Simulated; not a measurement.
# TePb (Fm-3m) under uniaxial strain along [001]

Aim: how do the optical modes of TePb (Fm-3m) shift and split under this strain?

Calculated with an electronic-structure code; DFT PBE, scalar-relativistic, plane waves, PAW; PAW set soft_1.

### 1. The structure

Symmetry: Fm-3m, No. 225, cubic system. Conventional cell: a = 6.462 Å, b = 6.462 Å, c = 6.462 Å, α = 90.00°, β = 90.00°, γ = 90.00°. Nearest to Te lie 6 Pb at 3.23 Å. Nearest to Pb lie 6 Te at 3.23 Å. Farther neighbours and most contacts between anions are not listed.

### 2. Relaxation

The cell and atoms are relaxed, since residual forces and stress would shift the frequencies.

File input.yaml:

```yaml
crystal:
  lattice:
    - [0.0, 3.231, 3.231]
    - [3.231, 0.0, 3.231]
    - [3.231, 3.231, 0.0]
  atoms:
    - { symbol: Te, position: [0.5, 0.5, 0.5] }
    - { symbol: Pb, position: [0.0, 0.0, 0.0] }
kpoints:
  mp_grid: { grid: [8, 8, 8] }
hamiltonian:
  xc: pbe
  pseudopotentials: { kind: paw, paw: { folder: soft_1 } }
scf:
  occupations: { method: gaussian, width: 0.02 }
output:
  forces: true
  stress: true
  eigenvalues: true
  write_density: true
  write_potential: true
  elf: true
  volumetric_format: npy
relax:
  adjacent_minimum: "off"
  f_tol: 0.005
  max_steps: 80
  cell: { stress_tol: 0.05 }
```

On the command line:

```console
$ dft run input.yaml --threads 4 --pin off --max-ram 10240MiB --backend cpu --events-out ev --progress --plain --runs-dir out
```

Numbers of over 12 decimals in the logs are rounded to 6 here.

Output:

```text
Engine: dft, aarch64-unknown-linux-gnu
Pseudopotentials: kind: paw
Pseudopotential: Te, paw, valence charge 16, recommended cutoff 420 eV (normal), soft_1/Te.paw
Pseudopotential: Pb, paw, valence charge 14, recommended cutoff 420 eV (normal), soft_1/Pb.paw
Functional definition: PBE
  parameter kappa = 0.804
  parameter beta = 0.066725
  exchange = pbe_x(kappa = kappa, mu = beta*pi^2/3)
  correlation = pbe_c(beta = beta)
Crystal: 2 atoms, lattice volume = 67.459 Å³
Basis set: ecut = 420 eV, 1363 PW (Γ), exchange–correlation on 64×64×64 points (8 copies of the dense FFT grid, shifted against one another)
Bands: 19, of which v1, the nominal top of the filled ones, is band 15 counted from 1 (14 counted from 0)
Symmetry: 48 space group operations
Space group: Fm-3m (ITA 225), of the structure as read, at distance tolerance 4.1e-5 Å
k-points: 29 of 512
Non-local potential: Te, projectors of the file, l = 0: 2, l = 1: 2, l = 2: 2, l = 3: 1
Non-local potential: Pb, projectors of the file, l = 0: 2, l = 1: 2, l = 2: 2, l = 3: 1
PAW form: soft (Blöchl's): semilocal exchange-correlation on the pseudo side does not see the compensation charge
PAW one-centre angular grid: Te, 590 points (default); XC on 64 Gauss nodes
PAW one-centre angular grid: Pb, 590 points (default); XC on 64 Gauss nodes
Initial density: superposition of atomic densities (chi_scale 0.1, normalization cell, long waves kept (reshape's long-wave potential 0.00 eV rms))
Initial wavefunctions: pseudopotential atomic-orbital guess
Functional: x = pbe(κ = 0.804, μ = 0.219515), c = pbe(β = 0.066725)
SCF iter   1: F=—  HF=-18890.072273 eV  |F-HF|=—  |Δ(HF+E_count)|=         —  Δρ=2.54e-2  dr2=1.23e0  ethr=3.10e-3  ⟨swp⟩=7.8  Hψ=3180  notcnv=0
preconditioner: auto → none  [insulator: Δε(μ)=0.986 eV  Ē_g=14.256 eV  σ=0.020 eV  W_gap=1.00  n_scr=14 (ndim 8)  ℏωp=20.2 eV  f_vac=0.000  D(μ)=0.00/eV (n_scr^D=0)  ε∞_Penn≈3.0]
SCF iter   2: F=—  HF=-18889.708523 eV  |F-HF|=—  |Δ(HF+E_count)|=   3.64e-1  Δρ=8.85e-3  dr2=8.87e-2  ethr=3.10e-3  ⟨swp⟩=3.7  Hψ=1304  notcnv=0
SCF iter   3: F=—  HF=-18889.677529 eV  |F-HF|=—  |Δ(HF+E_count)|=   3.10e-2  Δρ=3.61e-3  dr2=6.64e-3  ethr=2.96e-4  ⟨swp⟩=3.2  Hψ=1369  notcnv=0
SCF iter   4: F=—  HF=-18889.678638 eV  |F-HF|=—  |Δ(HF+E_count)|=   1.11e-3  Δρ=6.49e-4  dr2=2.54e-4  ethr=2.21e-5  ⟨swp⟩=2.1  Hψ=767  notcnv=0
SCF iter   5: F=—  HF=-18889.678693 eV  |F-HF|=—  |Δ(HF+E_count)|=   5.47e-5  Δρ=9.47e-5  dr2=6.51e-6  ethr=8.47e-7  ⟨swp⟩=2.7  Hψ=943  notcnv=0
SCF iter   6: F=—  HF=-18889.678699 eV  |F-HF|=—  |Δ(HF+E_count)|=   6.06e-6  Δρ=2.27e-5  dr2=2.62e-7  ethr=2.17e-8  ⟨swp⟩=2.0  Hψ=854  notcnv=0
SCF iter   7: F=-18889.678700 eV  HF=-18889.678700 eV  |F-HF|=4.94e-9  |Δ(HF+E_count)|=   3.67e-7  Δρ=3.85e-6  dr2=7.74e-9  ethr=3.33e-10  ⟨swp⟩=11.4  Hψ=4340  notcnv=0
SCF 1 converged in 7 iterations: F = -18889.678700 eV  dr2 = 7.74e-9
  greatest PAW one-centre occupation: 0.998 electrons in one spin orbital (limit 2), on the Te atom at site 0 (counted from 0), in its partial waves of l = 2
relax step   1: F+E_penalty+E_count = -18889.67869958 eV  Δ(F+E_penalty+E_count) = +0.000e0 eV  max|allowed force component| = 6.508e-30 eV/Å  Δτ_max = 0.0000 Å  P = +2.143 GPa  Ω = 67.459 Å³  (7 SCF iters, dr2 threshold 1.00e-7 eV, accepted)
Crystal: 2 atoms, lattice volume = 71.874 Å³
Basis set: ecut = 420 eV, 1411 PW (Γ), exchange–correlation on 64×64×64 points (8 copies of the dense FFT grid, shifted against one another)
Initial density: handed on by an earlier stage of this run
Initial wavefunctions: those handed on with the density
iter 1 solved again at ethr=3.44e-6 eV; its pass at ethr=3.10e-3 eV (dr2=1.03e-3 eV) is discarded
SCF iter   1: F=—  HF=-18889.698264 eV  |F-HF|=—  |Δ(HF+E_count)|=         —  Δρ=9.43e-4  dr2=8.59e-4  ethr=3.44e-6  ⟨swp⟩=3.0  Hψ=4455  notcnv=0
preconditioner: auto → none  [insulator: Δε(μ)=0.863 eV  Ē_g=14.543 eV  σ=0.020 eV  W_gap=1.00  n_scr=14 (ndim 8)  ℏωp=19.6 eV  f_vac=0.027  D(μ)=0.00/eV (n_scr^D=0)  ε∞_Penn≈2.8]
SCF iter   2: F=—  HF=-18889.698355 eV  |F-HF|=—  |Δ(HF+E_count)|=   9.06e-5  Δρ=4.47e-4  dr2=1.91e-4  ethr=2.86e-6  ⟨swp⟩=1.4  Hψ=564  notcnv=0
SCF iter   3: F=—  HF=-18889.698455 eV  |F-HF|=—  |Δ(HF+E_count)|=   1.00e-4  Δρ=1.71e-4  dr2=4.59e-5  ethr=6.38e-7  ⟨swp⟩=3.0  Hψ=935  notcnv=0
SCF iter   4: F=—  HF=-18889.698444 eV  |F-HF|=—  |Δ(HF+E_count)|=   1.15e-5  Δρ=3.92e-5  dr2=1.08e-6  ethr=1.53e-7  ⟨swp⟩=2.6  Hψ=879  notcnv=0
SCF iter   5: F=-18889.698444 eV  HF=-18889.698444 eV  |F-HF|=2.89e-8  |Δ(HF+E_count)|=   4.15e-7  Δρ=8.70e-6  dr2=3.30e-8  ethr=6.67e-10  ⟨swp⟩=12.3  Hψ=4306  notcnv=0
SCF 2 converged in 5 iterations: F = -18889.698444 eV  dr2 = 3.30e-8
relax step   2: F+E_penalty+E_count = -18889.69844427 eV  Δ(F+E_penalty+E_count) = -1.974e-2 eV  max|allowed force component| = 1.525e-29 eV/Å  Δτ_max = 0.0000 Å  P = -0.510 GPa  Ω = 71.874 Å³  energy of the carried Pulay correction = -6.504e-4 eV  (5 SCF iters, dr2 threshold 2.00e-7 eV, accepted)
Crystal: 2 atoms, lattice volume = 70.982 Å³
iter 1 solved again at ethr=2.39e-7 eV; its pass at ethr=3.10e-3 eV (dr2=7.18e-5 eV) is discarded
SCF iter   1: F=—  HF=-18889.700124 eV  |F-HF|=—  |Δ(HF+E_count)|=         —  Δρ=1.79e-4  dr2=3.02e-5  ethr=2.39e-7  ⟨swp⟩=3.0  Hψ=3895  notcnv=0
preconditioner: auto → none  [insulator: Δε(μ)=0.836 eV  Ē_g=14.582 eV  σ=0.020 eV  W_gap=1.00  n_scr=14 (ndim 8)  ℏωp=19.7 eV  f_vac=0.019  D(μ)=0.00/eV (n_scr^D=0)  ε∞_Penn≈2.8]
SCF iter   2: F=—  HF=-18889.700128 eV  |F-HF|=—  |Δ(HF+E_count)|=   3.62e-6  Δρ=8.44e-5  dr2=6.54e-6  ethr=1.01e-7  ⟨swp⟩=1.1  Hψ=553  notcnv=0
SCF iter   3: F=—  HF=-18889.700130 eV  |F-HF|=—  |Δ(HF+E_count)|=   2.60e-6  Δρ=2.94e-5  dr2=1.23e-6  ethr=2.18e-8  ⟨swp⟩=2.9  Hψ=968  notcnv=0
SCF iter   4: F=-18889.700130 eV  HF=-18889.700130 eV  |F-HF|=2.44e-9  |Δ(HF+E_count)|=   3.12e-7  Δρ=8.06e-6  dr2=4.61e-8  ethr=6.67e-10  ⟨swp⟩=8.1  Hψ=4251  notcnv=0
SCF 3 converged in 4 iterations: F = -18889.700130 eV  dr2 = 4.61e-8
relax step   3: F+E_penalty+E_count = -18889.70013015 eV  Δ(F+E_penalty+E_count) = -1.686e-3 eV  max|allowed force component| = 9.861e-30 eV/Å  Δτ_max = 0.0000 Å  P = -0.045 GPa  Ω = 70.982 Å³  energy of the carried Pulay correction = -5.244e-4 eV  (4 SCF iters, dr2 threshold 2.00e-7 eV, accepted)
Initial wavefunctions: pseudopotential atomic-orbital guess (no wavefunctions were taken with the density)
iter 1 solved again at ethr=2.93e-7 eV; its pass at ethr=3.10e-3 eV (dr2=8.80e-5 eV) is discarded
SCF iter   1: F=—  HF=-18889.700555 eV  |F-HF|=—  |Δ(HF+E_count)|=         —  Δρ=9.92e-5  dr2=6.61e-7  ethr=2.93e-7  ⟨swp⟩=3.3  Hψ=4758  notcnv=0
preconditioner: auto → none  [insulator: Δε(μ)=0.837 eV  Ē_g=14.581 eV  σ=0.020 eV  W_gap=1.00  n_scr=14 (ndim 8)  ℏωp=19.7 eV  f_vac=0.019  D(μ)=0.00/eV (n_scr^D=0)  ε∞_Penn≈2.8]
SCF iter   2: F=—  HF=-18889.700620 eV  |F-HF|=—  |Δ(HF+E_count)|=   6.53e-5  Δρ=4.80e-5  dr2=1.16e-7  ethr=2.20e-9  ⟨swp⟩=2.0  Hψ=986  notcnv=0
SCF iter   3: F=—  HF=-18889.700640 eV  |F-HF|=—  |Δ(HF+E_count)|=   1.97e-5  Δρ=1.26e-5  dr2=1.13e-8  ethr=3.85e-10  ⟨swp⟩=3.0  Hψ=986  notcnv=0
SCF iter   4: F=—  HF=-18889.700641 eV  |F-HF|=—  |Δ(HF+E_count)|=   1.40e-6  Δρ=1.81e-6  dr2=2.29e-9  ethr=3.76e-11  ⟨swp⟩=2.0  Hψ=841  notcnv=0
SCF iter   5: F=—  HF=-18889.700641 eV  |F-HF|=—  |Δ(HF+E_count)|=   1.37e-8  Δρ=5.42e-7  dr2=5.77e-11  ethr=7.64e-12  ⟨swp⟩=2.4  Hψ=831  notcnv=0
SCF iter   6: F=-18889.700641 eV  HF=-18889.700641 eV  |F-HF|=3.64e-12  |Δ(HF+E_count)|=  9.93e-10  Δρ=4.10e-8  dr2=5.24e-13  ethr=1.00e-12  ⟨swp⟩=7.0  Hψ=2845  notcnv=0
SCF 4 converged in 6 iterations: F = -18889.700641 eV  dr2 = 5.24e-13
relax step   4: F+E_penalty+E_count = -18889.70064095 eV  Δ(F+E_penalty+E_count) = -5.108e-4 eV  max|allowed force component| = 8.677e-30 eV/Å  Δτ_max = 0.0000 Å  P = -0.047 GPa  Ω = 70.982 Å³  stress off target by 4.75e-2 GPa  SCF on the basis re-selected at this cell (its energy is not comparable with the rows above)  (6 SCF iters)
basis re-selected at this cell: Δ(F+E_penalty+E_count) = -5.108e-4 eV, ΔP = -0.003 GPa vs the last step (what re-selecting the basis moved, of the pressure what is left beyond the Pulay correction that the steps carried, after the strain that the cell walked since its last selection, with what the two solves' SCF thresholds leave and, on support functions, any second-order correction that the steps lacked; it is no m [...]
SCF converged after 6 iterations
Free energy (F): -18889.700641 eV
Harris-Foulkes:  -18889.700641 eV  (|F-HF|=3.64e-12)
Internal energy: -18889.700641 eV  (E = F + TS)
E sigma→0 (E₀):  -18889.700641 eV
Fermi energy:    8.396567 eV
--- Per-component energies (eV) ---
  E_band       = -333.077929
  E_kinetic    = 463.139445
  E_local      = -2791.544668  (includes V_loc(G=0)·N_el)
  E_nonlocal   = 371.318901
  E_hartree    = 1263.719570
  E_xc         = -328.126220
  E_vxc        = -239.505807  (∫ρ·V_xc dr)
  E_paw        = -15063.288587  (= ΣΔE_a)
  E_vpaw       = -663.925004  (= ΣTr[D̂ρ^β])
  E_aug_tail   = 0.000081  (compensation charges beyond the density's cutoff)
  E_ewald      = -2804.919163
  E_smearing   = -0.000000  (= −TS)
  E_closure    = 0.000000  (closes the sum)
  Σ components = -18889.700641   (vs F -18889.700641, Δ=0.00e0)
--- Forces (eV/Å), atoms counted from 1 ---
  atom   1  Te     0.00000000    -0.00000000     0.00000000
  atom   2  Pb    -0.00000000     0.00000000     0.00000000
  max |Σ_I F_I| component: 1.63e-29 eV/Å
--- Stress (GPa, compression-positive) ---
       -0.047468      -0.000000      -0.000000
       -0.000000      -0.047468      -0.000000
       -0.000000      -0.000000      -0.047468
  P = ⅓ Tr σ = -0.0475 GPa (-0.475 kbar)
--- Band table (eV; the first three rows and the last of 29) ---
  k-point 0: bands = [... 11 lower, 2.2627, 6.8285, 6.8285, 6.8285, 12.0068, 12.0068, 12.0068, 13.9188]
  k-point 1: bands = [... 11 lower, 1.8967, 6.8659, 6.8659, 7.0196, 11.2707, 11.4583, 11.4583, 13.7636]
  k-point 2: bands = [... 11 lower, 1.0468, 6.9813, 6.9813, 7.3954, 10.1362, 10.4927, 10.4927, 14.0471]
  k-point 28: bands = [... 11 lower, 0.1778, 4.5523, 4.5523, 7.7046, 9.7113, 13.1888, 13.1888, 14.7381]
--- Relaxed structure (3 steps of the walk, 3 accepted, 1 SCFs on fresh bases) ---
  F+E_penalty+E_count = -18889.70064095 eV   max|allowed force component| = 8.677e-30 eV/Å   (the final SCF, on the basis selected at the relaxed cell)
  cell:  # Å, volume = 70.9820 Å³
    - [0, 3.286291, 3.286291]
    - [3.286291, 0, 3.286291]
    - [3.286291, 3.286291, 0]
  atoms:
    - { symbol: Te, position: [0.5, 0.5, 0.5] }
    - { symbol: Pb, position: [0, 0, 0] }
```

Elapsed: 2.6 s, on 4 threads of Arm Neoverse V2, shared host; peak memory 0.37 GiB.

Step by step:

```csv
step,energy less that of the first step (eV),largest force component (eV/Å),pressure (GPa),volume (Å³)
1,0.0000,0.0000,2.14,67.46
2,-0.0197,0.0000,-0.51,71.87
3,-0.0214,0.0000,-0.04,70.98
4*,-0.0219,0.0000,-0.05,70.98
```

Relaxation steps marked * repeat the geometry before them on a plane-wave basis chosen anew for their cell, so energy and pressure can jump there.

The run keeps the 48 symmetry operations that it works with, so distortions that break them were not tested.

```csv
"conventional cell, symmetrised",before,after,change
a (Å),6.462,6.573,+1.7 %
b (Å),6.462,6.573,+1.7 %
c (Å),6.462,6.573,+1.7 %
volume (Å³/atom),33.73,35.49,+5.2 %
```

Final coordinates:

```
Te Pb
1.0
     0.00000    3.28629    3.28629
     3.28629    0.00000    3.28629
     3.28629    3.28629    0.00000
Te Pb
1 1
Direct
  0.50000 0.50000 0.50000
  0.00000 0.00000 0.00000
```

This step gave:

```yaml
pressure: -0.04747 GPa
gap_on_the_k_mesh: 0.8368 eV
volume_per_atom: 35.49 Å³
```

ELF in the ac plane of the conventional cell at fractional y = 0.000, with atoms of Te and Pb within 0.2 Å of it. It is the smooth field of the valence electrons, not physical close to the nuclei.

Ten even steps from '0' (0.02) to '9' (0.64), each cell a mean:
```
036449841027964551
466338974358953565
654226998899832355
432113689987411234
664201234443101356
999621234443114899
679942466665337987
147963563246448952
016964640026449830
027964551036449841
358953565466338974
899832355654226998
987411234432113689
443101356664201234
443114899999621234
665337987679942466
246448952147963563
026449830016964640
```
Columns run along a (6.6 Å), rows up along c (6.6 Å), edges of the conventional cell, whose origin can differ from the input's. Atoms in or near the plane, at fractional coordinates: Te at (0.50, 0.00), Te at (0.00, 0.50), Pb at (0.00, 0.00), Pb at (0.50, 0.50).

Valence density in the ac plane of the conventional cell at fractional y = 0.000, with atoms of Te and Pb within 0.2 Å of it. It is the smooth field of the valence electrons, not physical close to the nuclei.

Values in e/Å³, 10 rows by 16 columns, each cell a mean:
```
 5  3  1  0  0  0  2  6  8  3  1  0  0  0  2  4
 1  0  0  0  0  0  0  1  1  0  0  0  0  0  0  1
 0  0  0  0  0  0  0  0  0  0  0  0  0  0  0  0
 1  1  0  0  0  0  0  1  1  1  0  0  0  0  0  1
12  4  1  0  0  0  2  5  6  3  1  0  0  0  2  9
 8  3  1  0  0  0  2  4  5  3  1  0  0  0  2  6
 1  0  0  0  0  0  0  1  1  0  0  0  0  0  0  1
 0  0  0  0  0  0  0  0  0  0  0  0  0  0  0  0
 1  1  0  0  0  0  0  1  1  1  0  0  0  0  0  1
 6  3  1  0  0  0  2  9 12  4  1  0  0  0  2  5
```
Columns run along a (6.6 Å), rows up along c (6.6 Å), edges of the conventional cell, whose origin can differ from the input's. Atoms in or near the plane, at fractional coordinates: Te at (0.50, 0.00), Te at (0.00, 0.50), Pb at (0.00, 0.00), Pb at (0.50, 0.50).

Electrostatic potential energy in the ac plane of the conventional cell at fractional y = 0.000, with atoms of Te and Pb within 0.2 Å of it. With pseudopotentials it is smooth inside the atoms' cores, unlike the true potential.

Ten even steps from '0' (-33 eV) to '9' (12 eV), each cell a mean:
```
002798528943898500
015899732326899730
568999975568999875
889999998899999998
999999999999999999
789999987789999988
347999852247999863
624898610004899624
963798500102798539
943898500002798528
326899730015899732
568999875568999975
899999998889999998
999999999999999999
789999988789999987
247999863347999852
004899624624898610
102798539963798500
```
Columns run along a (6.6 Å; values clipped at the 3rd and 97th percentile), rows up along c (6.6 Å), edges of the conventional cell, whose origin can differ from the input's. Atoms in or near the plane, at fractional coordinates: Te at (0.50, 0.00), Te at (0.00, 0.50), Pb at (0.00, 0.00), Pb at (0.50, 0.50).

In this step the volume went from 33.73 to 35.49 Å³/atom.

### 3. Tight relaxation

A first tight relaxation and response on 8×8×8 k points, not shown, drew a warning on the mesh, so the tight relaxation is repeated on 16×16×16 points.

File input.yaml:

```yaml
crystal:
  lattice:
    - [0.0, 3.2847099163, 3.2847099163]
    - [3.2847099163, 0.0, 3.2847099163]
    - [3.2847099163, 3.2847099163, 0.0]
  atoms:
    - { symbol: Te, position: [0.5, 0.5, 0.5] }
    - { symbol: Pb, position: [0.0, 0.0, 0.0] }
kpoints:
  mp_grid: { grid: [16, 16, 16] }
hamiltonian:
  xc: pbe
  pseudopotentials: { kind: paw, paw: { folder: soft_1 } }
scf:
  occupations: { method: fixed }
output:
  forces: true
  stress: true
  eigenvalues: true
relax:
  adjacent_minimum: "off"
  f_tol: 0.001
  max_steps: 60
  cell: { stress_tol: 0.01 }
```

Output:

```text
[...]
Crystal: 2 atoms, lattice volume = 70.880 Å³
Basis set: ecut = 420 eV, 1411 PW (Γ), exchange–correlation on 64×64×64 points (8 copies of the dense FFT grid, shifted against one another)
Bands: 19, of which v1, the nominal top of the filled ones, is band 15 counted from 1 (14 counted from 0)
Symmetry: 48 space group operations
[...]
k-points: 145 of 4096
[...]
k-point 144: bands = [... 11 lower, 0.1956, 4.5647, 4.5647, 7.7243, 9.7323, 13.2122, 13.2122, 14.7627]
--- Relaxed structure (1 steps of the walk, 1 accepted, 1 SCFs on fresh bases) ---
[...]
cell:  # Å, volume = 70.8796 Å³
    - [0.0, 3.2847099163, 3.2847099163]
    - [3.2847099163, 0.0, 3.2847099163]
    - [3.2847099163, 3.2847099163, 0.0]
  atoms:
    - { symbol: Te, position: [0.500000, 0.500000, 0.500000] }
    - { symbol: Pb, position: [0.0, 0.0, 0.0] }
[key lines of the parts left out:]
SCF converged after 6 iterations
Free energy (F): -18889.700690 eV
Fermi energy:    8.000306 eV
P = ⅓ Tr σ = 0.0045 GPa (0.045 kbar)
```

Wall time 5.9 s (4 threads); peak memory 0.48 GiB; 23 s of CPU time.

Little changed from the start: no atom moved by 0.005 Å and no cell edge by 0.1 %.

This step gave:

```
pressure          : 0.004473 GPa
gap on the k-mesh : 0.8344 eV
volume per atom   : 35.44 Å³
```

The forces vanish by symmetry and the pressure is 0.004 GPa, within the tolerances set. The cell now holds 35.44 Å³/atom.

(Continued in part 2 of 3.)

[Logs are printed without paths, hosts, clocks, repeated set-up lines and the standing remarks that a program may print on its own settings, such as how far it seeks lower states.]

[Hosts, paths, dates, database ids (printed as entryN), source tags and the programs' standing remarks are cut or masked in the printed files.]
